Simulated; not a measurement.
# The substitutional impurity In_Si in Si3N4 (P6_3/m) at charge +1

Wanted: the geometry of In_Si at charge +1 in Si3N4 (P6_3/m), and the states that it brings. We take a cell of 126 host atoms with 1 Si taken out and 1 In put in.

Main program and level: unnamed code; plane-wave PAW DFT, PBEsol; relaxation and single points of a defect supercell at fixed charge in a uniform background.

### 1. Set-up

The cell holds 126 atoms: 53 Si, 72 N and 1 In. Its edges and angles: a = 13.206 Å, b = 13.206 Å, c = 8.731 Å, α = 90.0°, β = 90.0°, γ = 120.0°. It derives from Si3N4 (space group P6_3/m). Nearest the centre at fractional (0.353, 0.473, 0.583): In44 at 0.00 Å, N62 at 1.73 Å, N113 at 1.74 Å, N71 at 1.74 Å, N67 at 1.74 Å, Si86 at 2.91 Å, Si2 at 2.91 Å, Si56 at 3.00 Å. The cell carries charge +1.

Screening for the image-charge correction: ε∞ = (4.29, 4.29, 4.37), ε0 = (8.29, 8.29, 8.25), from a response run on this crystal (DFPT, PBEsol) at that run's own cell.

The cell's shortest repeat is 8.7 Å.

The total moment is held at 2 μB.

### 2. Relaxation, PBEsol

Each atom starts 0.05 Å or so off its site in a random direction: a symmetric start keeps its symmetry, and would miss off-centre moves and Jahn–Teller distortions. Forces are taken at one point at (¼, ¼, ¼). The cell holds 1 electron fewer than the neutral one, with a uniform background that keeps it neutral on the whole. The moment is locked at 2 μB to get this spin state; other moments, where tried, are runs of their own.

File qp1_M2.relax/input.yaml:

```yaml
crystal:
  lattice:
    - [11.43668588, 6.60297367, 0.0]
    - [-11.43668588, 6.60297367, 0.0]
    - [0.0, 0.0, 2.91025578]
  atoms:
    - { symbol: Si, position: [0.01950046, 0.80655545, 0.75] }
    - { symbol: Si, position: [0.3528338, 0.47322211, 0.75] }
    - { symbol: Si, position: [0.68616713, 0.13988878, 0.75] }
    - { symbol: Si, position: [0.21294502, 0.01950046, 0.25] }
    - { symbol: Si, position: [0.54627835, 0.68616713, 0.25] }
    - { symbol: Si, position: [0.87961168, 0.3528338, 0.25] }
    - { symbol: Si, position: [0.13988878, 0.45372165, 0.25] }
    - { symbol: Si, position: [0.47322211, 0.12038832, 0.25] }
    - { symbol: Si, position: [0.80655545, 0.78705498, 0.25] }
    - { symbol: Si, position: [0.19344455, 0.21294502, 0.75] }
    - { symbol: Si, position: [0.52677789, 0.87961168, 0.75] }
    - { symbol: Si, position: [0.86011122, 0.54627835, 0.75] }
    - { symbol: Si, position: [0.12038832, 0.6471662, 0.75] }
    - { symbol: Si, position: [0.45372165, 0.31383287, 0.75] }
    - { symbol: Si, position: [0.78705498, 0.98049954, 0.75] }
    - { symbol: Si, position: [0.31383287, 0.86011122, 0.25] }
    - { symbol: Si, position: [0.6471662, 0.52677789, 0.25] }
    - { symbol: Si, position: [0.98049954, 0.19344455, 0.25] }
    - { symbol: "N", position: [0.0, 0.66666667, 0.75] }
    - { symbol: "N", position: [0.33333333, 0.33333333, 0.75] }
    - { symbol: "N", position: [0.66666667, 0.0, 0.75] }
    - { symbol: "N", position: [0.0, 0.33333333, 0.25] }
    - { symbol: "N", position: [0.33333333, 0.0, 0.25] }
    - { symbol: "N", position: [0.66666667, 0.66666667, 0.25] }
    - { symbol: "N", position: [0.21345843, 0.45653274, 0.75] }
    - { symbol: "N", position: [0.54679176, 0.12319941, 0.75] }
    - { symbol: "N", position: [0.8801251, 0.78986608, 0.75] }
    - { symbol: "N", position: [0.09025902, 0.8801251, 0.25] }
    - { symbol: "N", position: [0.42359235, 0.54679176, 0.25] }
    - { symbol: "N", position: [0.75692569, 0.21345843, 0.25] }
    - { symbol: "N", position: [0.12319941, 0.57640765, 0.25] }
    - { symbol: "N", position: [0.45653274, 0.24307431, 0.25] }
    - { symbol: "N", position: [0.78986608, 0.90974098, 0.25] }
    - { symbol: "N", position: [0.21013392, 0.09025902, 0.75] }
    - { symbol: "N", position: [0.54346726, 0.75692569, 0.75] }
    - { symbol: "N", position: [0.87680059, 0.42359235, 0.75] }
    - { symbol: "N", position: [0.1198749, 0.21013392, 0.25] }
    - { symbol: "N", position: [0.45320824, 0.87680059, 0.25] }
    - { symbol: "N", position: [0.78654157, 0.54346726, 0.25] }
    - { symbol: "N", position: [0.24307431, 0.78654157, 0.75] }
    - { symbol: "N", position: [0.57640765, 0.45320824, 0.75] }
    - { symbol: "N", position: [0.90974098, 0.1198749, 0.75] }
  supercell: [1, 1, 3]
  defects: [{ substitution: { at: 43, symbol: In } }]
total_charge: 1
basis:
  ecutwfc: 420
  xc_grid: 2
hamiltonian:
  xc: pbesol
  pseudopotentials: { kind: paw, paw: { folder: soft_1 }, xc_functional: pbe }
kpoints:
  mp_grid: { grid: [1, 1, 1], shift: [0.25, 0.25, 0.25] }
magnetization:
  spin_polarized: true
  initial_magnetization: 2
  spin_locking: { lock_magnetization: hard }
scf:
  occupations: { method: fixed }
  max_iter: 60
output:
  forces: true
  charged_corrections: { epsilon: [4.29, 4.29, 4.37], static_epsilon: [8.29, 8.29, 8.25] }
relax:
  f_tol: 0.02
  max_steps: 80
  random_displacement: { amplitude: 0.05, seed: 1049 }
checkpoint:
  write: "../qp1_M2.relax.run"
  compress: false
  write_wavefunctions: true
  write_every: 100000
```

Started as:

```sh
$ dft run input.yaml --threads 4 --pin off --max-ram 15073MiB --backend cpu --events-out ev --progress --plain --runs-dir out
```

Numbers of over 12 decimals in the logs are rounded to 6 here.

Log:

```text
[... repeated set-up lines and file paths are left out, and long positions are rounded to six places ...]
Engine: dft, aarch64-unknown-linux-gnu
Pseudopotentials: kind: paw
Pseudopotential: Si, paw, valence charge 4, recommended cutoff 420 eV (normal), soft_1/Si.paw
Pseudopotential: N, paw, valence charge 5, recommended cutoff 420 eV (normal), soft_1/N.paw
Pseudopotential: In, paw, valence charge 13, recommended cutoff 420 eV (normal), soft_1/In.paw
Functional definition: PBEsol
  exchange = pbesol_x
  correlation = pbesol_c
Crystal: 126 atoms, lattice volume = 1318.628 Å³
Basis set: ecut = 420 eV, 25805 PW (Γ), exchange–correlation on 180×180×120 points (8 copies of the dense FFT grid, shifted against one another)
Bands: 419, of which v1, the nominal top of the filled ones, is band 292 counted from 1 (291 counted from 0)
Symmetry: 1 space group operations
k-points: 1
Non-local potential: Si, projectors of the file, l = 0: 2, l = 1: 2, l = 2: 1
Non-local potential: N, projectors of the file, l = 0: 2, l = 1: 2, l = 2: 1
Non-local potential: In, projectors of the file, l = 0: 2, l = 1: 2, l = 2: 2, l = 3: 1
PAW form: soft (Blöchl's): semilocal exchange-correlation on the pseudo side does not see the compensation charge
PAW frozen core: Si, regenerated for the run's functional, and the local potential with it (the file was generated under x = pbe(κ = 0.804, μ = 0.219515), c = pbe(β = 0.066725))
PAW frozen core: N, regenerated for the run's functional, and the local potential with it (the file was generated under x = pbe(κ = 0.804, μ = 0.219515), c = pbe(β = 0.066725))
PAW frozen core: In, regenerated for the run's functional, and the local potential with it (the file was generated under x = pbe(κ = 0.804, μ = 0.219515), c = pbe(β = 0.066725))
PAW one-centre angular grid: Si, 110 points (default); XC on 64 Gauss nodes
PAW one-centre angular grid: N, 110 points (default); XC on 64 Gauss nodes
PAW one-centre angular grid: In, 590 points (default); XC on 64 Gauss nodes
Initial density: superposition of atomic densities (chi_scale 0.1, normalization cell, long waves kept (reshape's long-wave potential 0.29 eV rms))
Starting moments: Σ|m| = 2 μB on 126 of 126 sites
Initial wavefunctions: pseudopotential atomic-orbital guess
Functional: x = pbesol(κ = 0.804, μ = 0.123457), c = pbesol(β = 0.046)
SCF iter   1: F=—  HF=-65961.176710 eV  |F-HF|=—  |Δ(HF+E_count)|=         —  Δρ=7.53e-2 (↑7.53e-2 ↓7.41e-2)  dr2=3.19e2  dr2_m=1.08e-1  M=2.000 μB ∫|m|=2.012 μB  β_m=0.30  ethr=3.10e-3  ⟨swp⟩=7.0  Hψ=3317  notcnv=0  defer=242
preconditioner: auto → Resta (q_TF=auto, 2.382 Å⁻¹)  ε∞=3.5  [insulator: Δε(μ)=0.100 eV  Ē_g=15.482 eV  n_scr=282 (ndim 8)  ℏωp=24.7 eV  f_vac=0.010  ε∞_Penn≈3.5]
spin=Collinear: Resta preconditioning applied to the charge; magnetization (m = ρ↑ − ρ↓) channel mixes plain (no charge-response kernel on spin).
SCF iter   2: F=—  HF=-65884.759291 eV  |F-HF|=—  |Δ(HF+E_count)|=    7.64e1  Δρ=3.85e-2 (↑3.85e-2 ↓3.80e-2)  dr2=8.21e1  dr2_m=6.78e-2  M=2.000 μB ∫|m|=2.033 μB  β_m=0.44  ethr=3.10e-3  ⟨swp⟩=3.5  Hψ=1454  notcnv=0  defer=249
SCF iter   3: F=—  HF=-65862.238437 eV  |F-HF|=—  |Δ(HF+E_count)|=    2.25e1  Δρ=1.83e-2 (↑1.41e-2 ↓1.83e-2)  dr2=9.39e0  dr2_m=3.51e-1  M=2.000 μB ∫|m|=2.487 μB  β_m=0.60  ethr=3.10e-3  ⟨swp⟩=3.5  Hψ=1624  notcnv=0  defer=249
SCF iter   4: F=—  HF=-65861.860403 eV  |F-HF|=—  |Δ(HF+E_count)|=   3.78e-1  Δρ=1.27e-2 (↑7.70e-3 ↓1.27e-2)  dr2=7.40e0  dr2_m=1.84e-1  M=2.000 μB ∫|m|=2.216 μB  β_m=0.58  ethr=1.61e-3  ⟨swp⟩=3.5  Hψ=1246  notcnv=0  defer=249
SCF iter   5: F=—  HF=-65861.028937 eV  |F-HF|=—  |Δ(HF+E_count)|=   8.31e-1  Δρ=5.53e-3 (↑2.70e-3 ↓5.53e-3)  dr2=1.34e0  dr2_m=5.25e-2  M=2.000 μB ∫|m|=2.179 μB  β_m=0.52  ethr=1.27e-3  ⟨swp⟩=2.5  Hψ=957  notcnv=0  defer=249
SCF iter   6: F=—  HF=-65860.920062 eV  |F-HF|=—  |Δ(HF+E_count)|=   1.09e-1  Δρ=4.90e-3 (↑1.26e-3 ↓4.90e-3)  dr2=9.21e-1  dr2_m=6.18e-2  M=2.000 μB ∫|m|=2.181 μB  β_m=0.48  ethr=2.30e-4  ⟨swp⟩=3.0  Hψ=919  notcnv=0  defer=250
SCF iter   7: F=—  HF=-65860.891173 eV  |F-HF|=—  |Δ(HF+E_count)|=   2.89e-2  Δρ=1.89e-3 (↑7.68e-4 ↓1.89e-3)  dr2=1.23e-1  dr2_m=9.82e-3  M=2.000 μB ∫|m|=2.160 μB  β_m=0.54  ethr=1.58e-4  ⟨swp⟩=2.5  Hψ=739  notcnv=0  defer=250
SCF iter   8: F=—  HF=-65860.900918 eV  |F-HF|=—  |Δ(HF+E_count)|=   9.75e-3  Δρ=1.06e-3 (↑4.49e-4 ↓1.06e-3)  dr2=4.38e-2  dr2_m=2.59e-3  M=2.000 μB ∫|m|=2.155 μB  β_m=0.53  ethr=2.10e-5  ⟨swp⟩=3.0  Hψ=1033  notcnv=0  defer=250
SCF iter   9: F=—  HF=-65860.906238 eV  |F-HF|=—  |Δ(HF+E_count)|=   5.32e-3  Δρ=5.51e-4 (↑2.22e-4 ↓5.51e-4)  dr2=1.05e-2  dr2_m=6.50e-4  M=2.000 μB ∫|m|=2.151 μB  β_m=0.52  ethr=7.50e-6  ⟨swp⟩=3.0  Hψ=1062  notcnv=0  defer=250
SCF iter  10: F=—  HF=-65860.907369 eV  |F-HF|=—  |Δ(HF+E_count)|=   1.13e-3  Δρ=5.18e-4 (↑1.37e-4 ↓5.18e-4)  dr2=8.79e-3  dr2_m=6.69e-4  M=2.000 μB ∫|m|=2.147 μB  β_m=0.48  ethr=1.79e-6  ⟨swp⟩=2.0  Hψ=1028  notcnv=0  defer=250
SCF iter  11: F=—  HF=-65860.907403 eV  |F-HF|=—  |Δ(HF+E_count)|=   3.41e-5  Δρ=2.44e-4 (↑6.96e-5 ↓2.44e-4)  dr2=2.29e-3  dr2_m=1.52e-4  M=2.000 μB ∫|m|=2.147 μB  β_m=0.45  ethr=1.50e-6  ⟨swp⟩=1.5  Hψ=728  notcnv=0  defer=250
SCF iter  12: F=—  HF=-65860.907667 eV  |F-HF|=—  |Δ(HF+E_count)|=   2.63e-4  Δρ=2.23e-4 (↑4.64e-5 ↓2.23e-4)  dr2=1.78e-3  dr2_m=1.33e-4  M=2.000 μB ∫|m|=2.147 μB  β_m=0.41  ethr=3.92e-7  ⟨swp⟩=1.5  Hψ=716  notcnv=0  defer=250
SCF iter  13: F=—  HF=-65860.907813 eV  |F-HF|=—  |Δ(HF+E_count)|=   1.46e-4  Δρ=6.14e-5 (↑3.36e-5 ↓6.14e-5)  dr2=1.97e-4  dr2_m=5.87e-6  M=2.000 μB ∫|m|=2.146 μB  β_m=0.41  ethr=3.04e-7  ⟨swp⟩=1.5  Hψ=595  notcnv=0  defer=250
SCF iter  14: F=—  HF=-65860.907935 eV  |F-HF|=—  |Δ(HF+E_count)|=   1.22e-4  Δρ=4.53e-5 (↑1.97e-5 ↓4.53e-5)  dr2=9.12e-5  dr2_m=4.90e-6  M=2.000 μB ∫|m|=2.146 μB  β_m=0.45  ethr=3.38e-8  ⟨swp⟩=2.0  Hψ=899  notcnv=0  defer=250
SCF iter  15: F=—  HF=-65860.908011 eV  |F-HF|=—  |Δ(HF+E_count)|=   7.60e-5  Δρ=2.26e-5 (↑9.07e-6 ↓2.26e-5)  dr2=2.06e-5  dr2_m=1.35e-6  M=2.000 μB ∫|m|=2.146 μB  β_m=0.45  ethr=1.56e-8  ⟨swp⟩=2.0  Hψ=898  notcnv=0  defer=250
SCF iter  16: F=—  HF=-65860.908027 eV  |F-HF|=—  |Δ(HF+E_count)|=   1.54e-5  Δρ=8.58e-6 (↑4.29e-6 ↓8.58e-6)  dr2=2.80e-6  dr2_m=1.59e-7  M=2.000 μB ∫|m|=2.146 μB  β_m=0.42  ethr=1.71e-9  ⟨swp⟩=3.0  Hψ=1946  notcnv=0
SCF iter  17: F=—  HF=-65860.908027 eV  |F-HF|=—  |Δ(HF+E_count)|=   3.41e-7  Δρ=5.13e-6 (↑2.93e-6 ↓5.13e-6)  dr2=1.01e-6  dr2_m=6.86e-8  M=2.000 μB ∫|m|=2.146 μB  β_m=0.39  ethr=4.79e-10  ⟨swp⟩=3.0  Hψ=1429  notcnv=0
[...]
relax step   6: F+E_penalty+E_count = -65870.32218490 eV  Δ(F+E_penalty+E_count) = -2.681e-3 eV  max|allowed force component| = 6.689e-2 eV/Å  Δτ_max = 0.0282 Å  (10 SCF iters, dr2 threshold 1.43e-6 eV, accepted)
relax step   7: F+E_penalty+E_count = -65870.32435001 eV  Δ(F+E_penalty+E_count) = -2.165e-3 eV  max|allowed force component| = 2.419e-2 eV/Å  Δτ_max = 0.0140 Å  (9 SCF iters, dr2 threshold 1.08e-6 eV, accepted)
SCF iter   1: F=—  HF=-65870.325115 eV  |F-HF|=—  |Δ(HF+E_count)|=         —  Δρ=9.68e-5 (↑7.62e-5 ↓9.68e-5)  dr2=3.67e-4  dr2_m=1.15e-5  M=2.000 μB ∫|m|=2.160 μB  β_m=0.30  ethr=4.57e-7  ⟨swp⟩=4.0  Hψ=1604  notcnv=0  defer=250
SCF iter   2: F=—  HF=-65870.325065 eV  |F-HF|=—  |Δ(HF+E_count)|=   4.94e-5  Δρ=6.38e-5 (↑5.23e-5 ↓6.38e-5)  dr2=1.47e-4  dr2_m=4.87e-6  M=2.000 μB ∫|m|=2.160 μB  β_m=0.37  ethr=6.28e-8  ⟨swp⟩=1.0  Hψ=854  notcnv=0  defer=244
SCF iter   3: F=—  HF=-65870.325041 eV  |F-HF|=—  |Δ(HF+E_count)|=   2.38e-5  Δρ=6.12e-5 (↑3.42e-5 ↓6.12e-5)  dr2=1.41e-4  dr2_m=7.52e-6  M=2.000 μB ∫|m|=2.160 μB  β_m=0.40  ethr=2.52e-8  ⟨swp⟩=2.0  Hψ=869  notcnv=0  defer=244
SCF iter   4: F=—  HF=-65870.325042 eV  |F-HF|=—  |Δ(HF+E_count)|=   7.66e-7  Δρ=4.99e-5 (↑1.60e-5 ↓4.99e-5)  dr2=9.71e-5  dr2_m=6.04e-6  M=2.000 μB ∫|m|=2.160 μB  β_m=0.33  ethr=2.41e-8  ⟨swp⟩=2.0  Hψ=1017  notcnv=0  defer=244
SCF iter   5: F=—  HF=-65870.324560 eV  |F-HF|=—  |Δ(HF+E_count)|=   4.82e-4  Δρ=8.35e-6 (↑8.02e-6 ↓8.35e-6)  dr2=2.92e-6  dr2_m=6.96e-8  M=2.000 μB ∫|m|=2.160 μB  β_m=0.40  ethr=1.66e-8  ⟨swp⟩=1.0  Hψ=594  notcnv=0  defer=244
SCF iter   6: F=—  HF=-65870.324560 eV  |F-HF|=—  |Δ(HF+E_count)|=   2.06e-7  Δρ=3.79e-6 (↑3.45e-6 ↓3.79e-6)  dr2=5.42e-7  dr2_m=1.21e-8  M=2.000 μB ∫|m|=2.160 μB  β_m=0.49  ethr=5.00e-10  ⟨swp⟩=2.0  Hψ=1004  notcnv=0  defer=244
SCF iter   7: F=—  HF=-65870.324560 eV  |F-HF|=—  |Δ(HF+E_count)|=   3.99e-9  Δρ=1.78e-6 (↑1.28e-6 ↓1.78e-6)  dr2=1.10e-7  dr2_m=5.07e-9  M=2.000 μB ∫|m|=2.160 μB  β_m=0.53  ethr=9.29e-11  ⟨swp⟩=2.0  Hψ=1090  notcnv=0  defer=244
iter 8 did not close the SCF: its close was put off for a magnetic moment that had not settled (scf_convergence_deferred on its scf_iter line)
SCF iter   8: F=-65870.324560 eV  HF=-65870.324560 eV  |F-HF|=2.65e-9  |Δ(HF+E_count)|=   1.14e-8  Δρ=6.29e-7 (↑4.79e-7 ↓6.29e-7)  dr2=1.54e-8  dr2_m=8.28e-10  M=2.000 μB ∫|m|=2.160 μB  β_m=0.64  ethr=1.71e-11  ⟨swp⟩=3.0  Hψ=2010  notcnv=0
SCF iter   9: F=-65870.324560 eV  HF=-65870.324560 eV  |F-HF|=5.97e-10  |Δ(HF+E_count)|=   6.77e-9  Δρ=3.78e-7 (↑2.36e-7 ↓3.78e-7)  dr2=5.57e-9  dr2_m=2.10e-10  M=2.000 μB ∫|m|=2.160 μB  ethr=2.64e-12  ⟨swp⟩=1.0  Hψ=1895  notcnv=0
SCF 8 converged in 9 iterations: F = -65870.324560 eV  dr2 = 5.57e-9
relax step   8: F+E_penalty+E_count = -65870.32455970 eV  Δ(F+E_penalty+E_count) = -2.097e-4 eV  max|allowed force component| = 4.956e-3 eV/Å  Δτ_max = 0.0020 Å  (9 SCF iters, accepted)
NSCF: frozen V_eff on 1 k-points
the band table was solved once a step of the walk had ended and its energy, with any forces and stress, was formed, with the checks that follow a solve (4284 applications of the Hamiltonian). They found nothing against the state; [...]
SCF converged after 9 iterations
Stability checked in part: among states of this total moment the steps that led to this state did not find it unstable. No probe was made; neither looks for a lower state of another moment (fixed_total_moment; see scf.lower_state_search)
Magnetization: 2.0000 μB (293.0000 up, 291.0000 down)
Absolute magnetization: 2.1629 μB (∫|ρ↑−ρ↓|, with the PAW one-centre terms)
Spin contamination: 0.0020 ħ² per cell (⟨S²⟩ above its minimum at these occupations)
Per-site moments (μB) at R_I (Å): [(-0.000175882, 0.712218), (-0.000147719, 0.687034), (-0.000115711, 0.710053), [... 123 left out ...]
Free energy (F): -65870.324560 eV
Harris-Foulkes:  -65870.324560 eV  (|F-HF|=5.97e-10)
Internal energy: -65870.324560 eV  (E = F + TS)
E sigma→0 (E₀):  -65870.324560 eV
Fermi energy:    7.938658 (↑ 7.938658, ↓ 7.936600) eV
--- Per-component energies (eV) ---
  E_band       = 482.183548
  E_kinetic    = 12128.278909
  E_local      = -19542.216571  (includes V_loc(G=0)·N_el)
  E_nonlocal   = 3985.853970
  E_hartree    = 6976.658457
  E_xc         = -7452.786344
  E_vxc        = -8164.278168  (∫ρ·V_xc dr)
  E_paw        = -39439.175785  (= ΣΔE_a)
  E_vpaw       = -1878.836946  (= ΣTr[D̂ρ^β])
  E_aug_tail   = 0.064913  (compensation charges beyond the density's cutoff)
  E_ewald      = -22530.933843
  E_core_change = 3.931735  (= ΣΔE_core)
  E_smearing   = -0.000000  (= −TS)
  E_closure    = 0.000000  (closes the sum)
  E_deformation_potential = 16.402853  (in the stress; not in F)
  Σ components = -65870.324560   (vs F -65870.324560, Δ=0.00e0)
--- Forces (eV/Å), atoms counted from 1 ---
  atom   1  Si    -0.00174417     0.00032420    -0.00124506
  atom   2  Si     0.00178487     0.00357729     0.00111871
  [... 41 atoms left out ...]
  atom  44  In     0.00064917     0.00495550    -0.00106155
  [... 2 atoms left out ...]
  atom  47  Si     0.00169925    -0.00147029    -0.00036187
  [... 4 atoms left out ...]
  atom  52  Si     0.00442966    -0.00231580     0.00099857
  [... 3 atoms left out ...]
  atom  56  Si    -0.00017582     0.00260894     0.00050684
  [... 5 atoms left out ...]
  atom  62  N      0.00185214     0.00054185     0.00006843
  [... 4 atoms left out ...]
  atom  67  N     -0.00162393    -0.00081700     0.00034709
  [... 3 atoms left out ...]
  atom  71  N     -0.00073217    -0.00232269     0.00336698
  [... 14 atoms left out ...]
  atom  86  Si    -0.00097562     0.00005827     0.00050384
  [... 26 atoms left out ...]
  atom 113  N      0.00097570     0.00238648    -0.00399365
  [... 13 atoms left out ...]
  max |Σ_I F_I| component: 3.37e-5 eV/Å
--- Charged-cell corrections in eV (Makov–Payne, q = +1.000 e, ε = [8.290, 8.290, 8.250]) ---
  F (periodic)     = -65870.324560  (uncorrected; the corrections below are reported, never added to it)
  E_corr1          = +0.218289  (monopole, q²α_M/2ε̄L, of the cell on which ε is isotropic)
  F Makov-Payne    = -65870.106270  (F + E_corr1; no measured alignment; for a localised charge, not one spread in a band: unchecked)
  no potential alignment in this run, which stands beside a crystal: run the host's input off dft write-host-input, and read the two finished runs by dft place-levels (neither reads a slab, a wire or a sheet, whose cell leaves a vacuum)
--- Band table (eV) ---
  k-point 0 ↑: bands = ["-9.7804", "-9.6383", "-9.5567", "-9.1491", [... 411 left out ...] "17.2735", "17.3065", "17.3350", "17.3473"]
  k-point 0 ↓: bands = ["-9.7602", "-9.6195", "-9.5289", "-9.1265", [... 411 left out ...] "17.2852", "17.3183", "17.3461", "17.3584"]
--- Relaxed structure (8 steps of the walk, 8 accepted, 0 SCFs on fresh bases) ---
  F+E_penalty+E_count = -65870.32455970 eV   max|allowed force component| = 4.956e-3 eV/Å
  atoms:
    - { symbol: Si, position: [0.018830, 0.805795, 0.248382] }
    - { symbol: Si, position: [0.352747, 0.476703, 0.246139] }
    [... 41 atoms left out ...]
    - { symbol: In, position: [0.358228, 0.475918, 0.582855] }
    [... 2 atoms left out ...]
    - { symbol: Si, position: [0.553451, 0.693231, 0.411601] }
    [... 4 atoms left out ...]
    - { symbol: Si, position: [0.186673, 0.201078, 0.583256] }
    [... 3 atoms left out ...]
    - { symbol: Si, position: [0.458102, 0.308980, 0.583431] }
    [... 5 atoms left out ...]
    - { symbol: N, position: [0.329236, 0.309093, 0.583370] }
    [... 4 atoms left out ...]
    - { symbol: N, position: [0.192935, 0.450531, 0.583003] }
    [... 3 atoms left out ...]
    - { symbol: N, position: [0.436546, 0.559075, 0.389646] }
    [... 14 atoms left out ...]
    - { symbol: Si, position: [0.352757, 0.476623, 0.919825] }
    [... 26 atoms left out ...]
    - { symbol: N, position: [0.436738, 0.558743, 0.776255] }
    [... 13 atoms left out ...]
```

Run time: 11 min. Hardware: 4 threads of Arm Neoverse V1, shared host; peak memory 5.6 GiB.

Relaxation path:

```tsv
step	energy less that of the first step (eV)	largest force component (eV/Å)
1	0.0000	12.0392
2	-7.2474	3.4189
3	-9.3524	0.4045
4	-9.4065	0.1121
5	-9.4115	0.1363
6	-9.4142	0.0669
7	-9.4163	0.0242
8	-9.4165	0.0050
```

The atoms that moved most (Å, from the sites as typed, ahead of the random displacement, the mean shift of all atoms taken out):

```tsv
atom	dx	dy	dz	length
N62	0.232	-0.184	0.002	0.296
N71	0.009	0.170	-0.234	0.290
N113	0.015	0.169	0.231	0.286
N67	-0.164	-0.172	-0.001	0.238
N76	0.027	-0.149	0.000	0.151
Si52	0.060	-0.120	0.001	0.134
N35	0.005	0.124	-0.030	0.128
N119	0.005	0.124	0.028	0.127
```

The largest force component ends at 0.0050 eV/Å, within the tolerance of 0.02 eV/Å. The energy fell by 9.42 eV, counted from the randomly displaced start.

Neighbours of In44 at the end:

```tsv
atom	distance (Å)
N71	1.996
N113	1.997
N67	2.036
N62	2.039
Si2	2.941
Si86	2.943
N83	3.011
Si56	3.083
Si47	3.118
Si89	3.119
```

[end of part 1 of 2]

[Logs are printed without paths, hosts, clocks, repeated set-up lines and the standing remarks that a program may print on its own settings, such as how far it seeks lower states.]

[Hosts, paths, dates, database ids (printed as entryN), source tags and the programs' standing remarks are cut or masked in the printed files.]

[A defect's name tells the site on which it was built; relaxed atoms can leave that site.]

[For some hosts the program warned that the k-mesh of the response run may be too coarse for force constants and the static dielectric constant; such warnings are not shown here.]
